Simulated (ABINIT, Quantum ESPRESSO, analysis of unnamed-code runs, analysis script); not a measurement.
## Where H_i puts its levels in MgH2 (P4_2/mnm) (Quantum ESPRESSO)

Aim: transition levels and formation energies of H_i in MgH2 (P4_2/mnm), from a cell of 72 host atoms with 1 H put in.

Program: Quantum ESPRESSO 7.5. Level of theory: Quantum ESPRESSO plane-wave DFT, PBEsol, GBRV 1.5 PBEsol potentials. Results are calculated unless marked as measured.

### Step 1. Set-up

The cell holds 73 atoms: 24 Mg and 49 H. Cell: a = 8.950 Å, b = 8.950 Å, c = 9.023 Å, α = 90.0°, β = 90.0°, γ = 90.0°. It derives from MgH2 (space group P4_2/mnm). Nearest the centre at fractional (0.440, 0.288, 0.826): H73 at 0.00 Å, H54 at 1.74 Å, Mg13 at 1.74 Å, H16 at 1.74 Å, H15 at 1.75 Å, H3 at 1.85 Å, Mg68 at 2.44 Å, Mg56 at 2.52 Å.

As a file:

```
CELL_PARAMETERS angstrom
8.95034 0.00000 0.00000
0.00000 8.95034 0.00000
0.00000 0.00000 9.02282
ATOMIC_POSITIONS crystal
Mg 0.25000 0.25000 0.16667
Mg 0.00000 0.00000 0.00000
H 0.34778 0.34778 0.00000
H 0.40222 0.09778 0.16667
H 0.15222 0.15222 0.00000
H 0.09778 0.40222 0.16667
Mg 0.25000 0.25000 0.50000
Mg 0.00000 0.00000 0.33333
H 0.34778 0.34778 0.33333
H 0.40222 0.09778 0.50000
H 0.15222 0.15222 0.33333
H 0.09778 0.40222 0.50000
Mg 0.25000 0.25000 0.83333
Mg 0.00000 0.00000 0.66667
H 0.34778 0.34778 0.66667
H 0.40222 0.09778 0.83333
H 0.15222 0.15222 0.66667
H 0.09778 0.40222 0.83333
Mg 0.25000 0.75000 0.16667
Mg 0.00000 0.50000 0.00000
H 0.34778 0.84778 0.00000
H 0.40222 0.59778 0.16667
H 0.15222 0.65222 0.00000
H 0.09778 0.90222 0.16667
Mg 0.25000 0.75000 0.50000
Mg 0.00000 0.50000 0.33333
H 0.34778 0.84778 0.33333
H 0.40222 0.59778 0.50000
H 0.15222 0.65222 0.33333
H 0.09778 0.90222 0.50000
Mg 0.25000 0.75000 0.83333
Mg 0.00000 0.50000 0.66667
H 0.34778 0.84778 0.66667
H 0.40222 0.59778 0.83333
H 0.15222 0.65222 0.66667
H 0.09778 0.90222 0.83333
Mg 0.75000 0.25000 0.16667
Mg 0.50000 0.00000 0.00000
H 0.84778 0.34778 0.00000
H 0.90222 0.09778 0.16667
H 0.65222 0.15222 0.00000
H 0.59778 0.40222 0.16667
Mg 0.75000 0.25000 0.50000
Mg 0.50000 0.00000 0.33333
H 0.84778 0.34778 0.33333
H 0.90222 0.09778 0.50000
H 0.65222 0.15222 0.33333
H 0.59778 0.40222 0.50000
Mg 0.75000 0.25000 0.83333
Mg 0.50000 0.00000 0.66667
H 0.84778 0.34778 0.66667
H 0.90222 0.09778 0.83333
H 0.65222 0.15222 0.66667
H 0.59778 0.40222 0.83333
Mg 0.75000 0.75000 0.16667
Mg 0.50000 0.50000 0.00000
H 0.84778 0.84778 0.00000
H 0.90222 0.59778 0.16667
H 0.65222 0.65222 0.00000
H 0.59778 0.90222 0.16667
Mg 0.75000 0.75000 0.50000
Mg 0.50000 0.50000 0.33333
H 0.84778 0.84778 0.33333
H 0.90222 0.59778 0.50000
H 0.65222 0.65222 0.33333
H 0.59778 0.90222 0.50000
Mg 0.75000 0.75000 0.83333
Mg 0.50000 0.50000 0.66667
H 0.84778 0.84778 0.66667
H 0.90222 0.59778 0.83333
H 0.65222 0.65222 0.66667
H 0.59778 0.90222 0.83333
H 0.44046 0.28825 0.82640
```

The host's dielectric constants go in as inputs: (4.17, 4.17, 4.22) along x, y and z for the electrons alone, (12.03, 12.03, 8.56) along x, y and z with the ions, from a response run on this crystal (DFPT, PBEsol, ph.x of Quantum ESPRESSO) at that run's own cell.

The cell's shortest repeat is 9.0 Å.

### Step 2. Quantum ESPRESSO: the charge states

Each charge needs its own total energy at its own relaxed structure. The first state starts from small random displacements of the atoms near the defect, and the others from the structure of a charge already relaxed. A uniform background keeps charged cells neutral.

Method: Quantum ESPRESSO plane-wave DFT, PBEsol, GBRV 1.5 PBEsol potentials. One state in full; the table below says how the others differ.

pw.in

```
&CONTROL
  calculation = 'relax'
  prefix = 'pwscf'
  outdir = './tmp'
  pseudo_dir = './pseudo'
  tprnfor = .true.
  disk_io = 'low'
  nstep = 70
  forc_conv_thr = 0.00078
  etot_conv_thr = 0.0001
/
&SYSTEM
  ibrav = 0
  nat = 73
  ntyp = 2
  ecutwfc = 40
  ecutrho = 324
  nbnd = 149
  occupations = 'fixed'
  tot_charge = -1
  nosym = .true.
/
&ELECTRONS
  conv_thr = 7d-08
  electron_maxstep = 100
  mixing_beta = 0.5
/
&IONS
  ion_dynamics = 'bfgs'
/
ATOMIC_SPECIES
Mg    24.3050 mg_pbesol_v1.4.uspp.F.UPF
H      1.0080 h_pbesol_v1.4.uspp.F.UPF
CELL_PARAMETERS angstrom
   8.9503421992    0.0000000000    0.0000000000
   0.0000000000    8.9503421992    0.0000000000
   0.0000000000    0.0000000000    9.0228203409
ATOMIC_POSITIONS crystal
Mg     0.2490045663    0.2493603035    0.1612508956
Mg     0.0000000000    0.0000000000    0.0000000000
H      0.3446871227    0.3508225160   -0.0034909478
[... 9 atom lines left out ...]
Mg     0.2468161672    0.2515412283    0.8290442420
[... 1 atom line left out ...]
H      0.3454441145    0.3448795917    0.6625354311
H      0.3984012688    0.0938369617    0.8343630230
[... 17 atom lines left out ...]
H      0.3991127622    0.5947022048    0.8298856452
[... 6 atom lines left out ...]
H      0.6521770045    0.1474451958   -0.0028752915
[... 7 atom lines left out ...]
Mg     0.7496417257    0.2537697369    0.8374074515
[... 3 atom lines left out ...]
H      0.6515120186    0.1485425102    0.6625553667
H      0.6003264789    0.4023650834    0.8382632596
[... 1 atom line left out ...]
Mg     0.4998004840    0.5022800629    0.0050550569
[... 11 atom lines left out ...]
Mg     0.4967994958    0.5040124118    0.6644787209
[... 4 atom lines left out ...]
H      0.4357805277    0.2909774973    0.8277480402
K_POINTS crystal
1
0.25 0.25 0.25 1.0
```

pp_potential.in

```
&INPUTPP
  prefix = 'pwscf'
  outdir = './tmp'
  filplot = 'potential.dat'
  plot_num = 11
/
&PLOT
  nfile = 1
  filepp(1) = 'potential.dat'
  iflag = 3
  output_format = 6
  fileout = 'potential.cube'
/
```

Launch:

```console
$ OMP_NUM_THREADS=1 mpirun -n 8 pw.x -in pw.in > pw.out
$ OMP_NUM_THREADS=1 mpirun -n 8 pp.x -in pp_potential.in > pp_potential.out
```

Log:

```text
[shortened: banners, details of potentials and solvers, and blank lines are left out]
     bravais-lattice index     =            0
     lattice parameter (alat)  =      16.9137  a.u.
     unit-cell volume          =    4877.7349 (a.u.)^3
     number of atoms/cell      =           73
     number of atomic types    =            2
     number of electrons       =       290.00
     number of Kohn-Sham states=          149
     kinetic-energy cutoff     =      40.0000  Ry
     charge density cutoff     =     324.0000  Ry
     scf convergence threshold =      7.0E-08
     mixing beta               =       0.5000
     number of iterations used =            8  plain     mixing
     energy convergence thresh.=      1.0E-04
     force convergence thresh. =      7.8E-04
     Exchange-correlation= SLA  PW   PSX  PSC
                           (   1   4  10   8   0   0   0)
     nstep                     =           70
     crystal axes: (cart. coord. in units of alat)
               a(1) = (   1.000000   0.000000   0.000000 )
               a(2) = (   0.000000   1.000000   0.000000 )
               a(3) = (   0.000000   0.000000   1.008098 )
     PseudoPot. # 1 for Mg read from file:
     mg_pbesol_v1.4.uspp.F.UPF
     Pseudo is Ultrasoft, Zval = 10.0
[...]
PseudoPot. # 2 for H  read from file:
     h_pbesol_v1.4.uspp.F.UPF
     Pseudo is Ultrasoft, Zval =  1.0
     atomic species   valence    mass     pseudopotential
     Mg               10.00    24.30500     Mg( 1.00)
     H                 1.00     1.00800     H ( 1.00)
     No symmetry found
     site n.     atom                  positions (alat units)
[...]
Total force =     0.003318     Total SCF correction =     0.000029
[...]
number of scf cycles    =  45
     number of bfgs steps    =  44
     energy             old  =   -3059.7257473360 Ry
     energy             new  =   -3059.7257788880 Ry
     CASE: energy            _new < energy            _old
     new trust radius        =       0.0065700453 bohr
[...]
ATOMIC_POSITIONS (crystal)
Mg               0.2438231545        0.2456234778        0.1656647903
[...]
Self-consistent Calculation
     iteration #  1     ecut=    40.00 Ry     beta= 0.50
     total energy              =   -3059.72579731 Ry
     estimated scf accuracy    <       0.00001515 Ry
     iteration #  2     ecut=    40.00 Ry     beta= 0.50
[...]
total energy              =   -3059.72579758 Ry
     estimated scf accuracy    <          1.1E-09 Ry
     iteration #  6     ecut=    40.00 Ry     beta= 0.50
[...]
k = 0.2500 0.2500 0.2480 ( 20853 PWs)   bands (ev):
   -71.6154 -71.6063 -71.5801 -71.5709 -71.5694 -71.5335 -71.5307 -71.5295
[...]
highest occupied, lowest unoccupied level (ev):     2.9050    5.6489
!    total energy              =   -3059.72579759 Ry
     estimated scf accuracy    <          8.5E-11 Ry
[...]
convergence has been achieved in   6 iterations
     Forces acting on atoms (cartesian axes, Ry/au):
     atom    1 type  1   force =     0.00037716   -0.00001003    0.00007926
[...]
Total force =     0.002927     Total SCF correction =     0.000024
[...]
bfgs converged in  46 scf cycles and  45 bfgs steps
[...]
End of BFGS Geometry Optimization
     Final energy             =   -3059.7257975851 Ry
[...]
ATOMIC_POSITIONS (crystal)
Mg               0.2438231545        0.2456234778        0.1656647903
[...]
JOB DONE.
```

Run time: 12 min. Hardware: 8 MPI ranks of Arm Neoverse V2, shared host; peak memory 2.9 GiB; 1.6 h of CPU time.

The runs, on 8 MPI ranks of Arm Neoverse V2, shared host:

| charge | moment held (μB) | k-points | occupations | outcome | force calls | largest force component (eV/Å) | time |
| --- | --- | --- | --- | --- | --- | --- | --- |
| −1 | no spin | one point at (¼, ¼, ¼) | fixed | converged | 46 | 0.019 | 12 min |
| +1 | no spin | one point at (¼, ¼, ¼) | fixed | converged | 33 | 0.014 | 9.2 min |
| 0 | 1 | one point at (¼, ¼, ¼) | fixed | converged | 25 | 0.015 | 14 min |

### Step 3. Corrections and levels

A charged cell interacts with its periodic copies and the background. The energy of a point charge, screened by the host's static dielectric constant, removes the leading part. The potential at far atoms (Gaussian weight of 0.7 Å), less the host's and less the model's, gives a shift, which enters times the charge.

The host is the defect-free supercell at the same k-points; band edges come from the unit cell, dense mesh. Chemical potentials: H (H2 molecule) and Mg (hcp), in the same program.

Quantum ESPRESSO, by state, in eV:

| charge | moment (μB) | energy over the host, electrons at the valence top | point-charge term | shift at far sites | its spread | correction |
| --- | --- | --- | --- | --- | --- | --- |
| −1 | 0 | -11.941 | 0.210 | 0.108 | 0.148 | 0.101 |
| +1 | 0 | -16.938 | 0.210 | -0.025 | 0.173 | 0.185 |
| 0 | 1 | -13.459 | 0.000 | 0.039 | 0.048 | 0.000 |

Potentials at atomic sites for charge −1, some of the atoms:

| atom | distance from the model charge, at the starting site (Å) | potential less the host's (eV) | point-charge model (eV) |
| --- | --- | --- | --- |
| Mg13 | 1.498 | 0.109 | 0.538 |
| Mg56 | 2.438 | 0.043 | 0.143 |
| H54 | 2.770 | 0.471 | 0.125 |
| H5 | 3.236 | 0.517 | 0.039 |
| H4 | 3.522 | 0.068 | -0.028 |
| H28 | 4.056 | 0.235 | -0.052 |
| H59 | 4.187 | 0.048 | -0.029 |
| H23 | 4.402 | -0.039 | -0.039 |
| H9 | 4.562 | 0.179 | -0.069 |
| H60 | 4.828 | -0.063 | -0.080 |
| H70 | 5.106 | 0.074 | -0.036 |
| Mg19 | 5.391 | -0.033 | -0.088 |
| H57 | 5.590 | 0.505 | -0.070 |
| H58 | 5.827 | 0.070 | -0.099 |
| Mg8 | 6.497 | -0.103 | -0.116 |

Levels between the charges obtained, the lowest state of each, in eV from the valence top:

| level | corrected | uncorrected |
| --- | --- | --- |
| (+1/0) | 3.294 | 3.479 |
| (0/−1) | 1.620 | 1.519 |

Limit set by the element alone; other compounds of these elements are not counted. Chemical potentials from the elements' reference states: H 0.00 eV, Mg -0.66 eV. Formation energies (H-rich), with the Fermi level at the valence top and at the conduction bottom (gap 3.52 eV):

| charge | at valence top (eV) | at conduction bottom (eV) | correction included (eV) |
| --- | --- | --- | --- |
| +1 | -1.16 | 2.36 | 0.19 |
| 0 | 2.13 | 2.13 | 0.00 |
| −1 | 3.75 | 0.23 | 0.10 |

(Fermi level (eV), lowest formation energy (eV)): (0.00, -1.16), (0.32, -0.84), (0.64, -0.52), (0.96, -0.20), (1.28, 0.12), (1.60, 0.44), (1.92, 0.76), (2.24, 1.08), (2.56, 1.19), (2.88, 0.87), (3.20, 0.55), (3.52, 0.23)

Limit set by the element alone; other compounds of these elements are not counted. Chemical potentials from the elements' reference states: Mg 0.00 eV, H -0.33 eV. Formation energy by charge state (Mg-rich; gap 3.52 eV):

| charge | at valence top (eV) | at conduction bottom (eV) | correction included (eV) |
| --- | --- | --- | --- |
| +1 | -0.83 | 2.69 | 0.19 |
| 0 | 2.46 | 2.46 | 0.00 |
| −1 | 4.08 | 0.56 | 0.10 |

```
Fermi level (eV)  lowest formation energy (eV)
            0.00                         -0.83
            0.32                         -0.51
            0.64                         -0.19
            0.96                          0.13
            1.28                          0.45
            1.60                          0.77
            1.92                          1.09
            2.24                          1.41
            2.56                          1.52
            2.88                          1.20
            3.20                          0.88
            3.52                          0.56
```

### Step 4. Summary of results

```yaml
gap_of_the_host: 3.52 eV
level_plus_1_minus_1: 2.46 eV above the valence top
formation_energy_at_charge_plus_1_fermi_level_at_the_valence_top_the_exchanged_atoms_from_their_elements: -1.16 eV
formation_energy_at_charge_0_fermi_level_at_the_valence_top_the_exchanged_atoms_from_their_elements: 2.13 eV
formation_energy_at_charge_minus_1_fermi_level_at_the_valence_top_the_exchanged_atoms_from_their_elements: 3.75 eV
```

With Quantum ESPRESSO, H_i has (+1/−1) at 2.46 eV above the valence top, in a gap of 3.52 eV (charges −1 to +1 were run). The largest correction, 0.185 eV at charge +1, is 0.210 eV from the point charge and -0.025 eV from the shift. The step into charge 0 lies higher than the step out of it, so by these energies that charge is never the lowest (negative-U order). (+1/0) stands at 3.29 eV corrected and at 3.44 eV with the shift of the neutral cell alone; the second value is within 0.25 eV of a band edge or past it. The correction assumes a bound carrier. The largest move off an ideal site is 1.0 Å at charge 0 and 1.4 Å at +1; each charge was relaxed from one start, so a lower structure may have been missed. The added atom ends up to 1.3 Å from its starting site, where the model charge stands; other sites weren't tried, so a charge may sit in a place that isn't its lowest. The potential shift scatters over the far sites; times the charge that is up to 0.17 eV, a measure of how far the corrections hold. Under H-rich conditions the lowest formation energy of the charges run is negative for Fermi levels from 0.00 to 1.16 eV. Under Mg-rich conditions the lowest formation energy of the charges run is negative for Fermi levels from 0.00 to 0.83 eV. The elemental reference is the H2 molecule, taken at 0 K, with no correction of the binding and no zero-point energy. Limits: one k-point off the zone centre stands for the whole zone; periodic copies of the defect are only 9.0 Å apart; PBEsol makes the gap too small and tends to spread out bound carriers.

[Logs are printed without paths, hosts, clocks, repeated set-up lines and the standing remarks that a program may print on its own settings, such as how far it seeks lower states.]

[Hosts, paths, dates, database ids (printed as entryN), source tags and the programs' standing remarks are cut or masked in the printed files.]

[Where a table of states has a column of steps, it counts the stored structures, which are thinned; the runs took as many ionic steps or more.]

[For some hosts the program warned that the k-mesh of the response run may be too coarse for force constants and the static dielectric constant; such warnings are not shown here.]
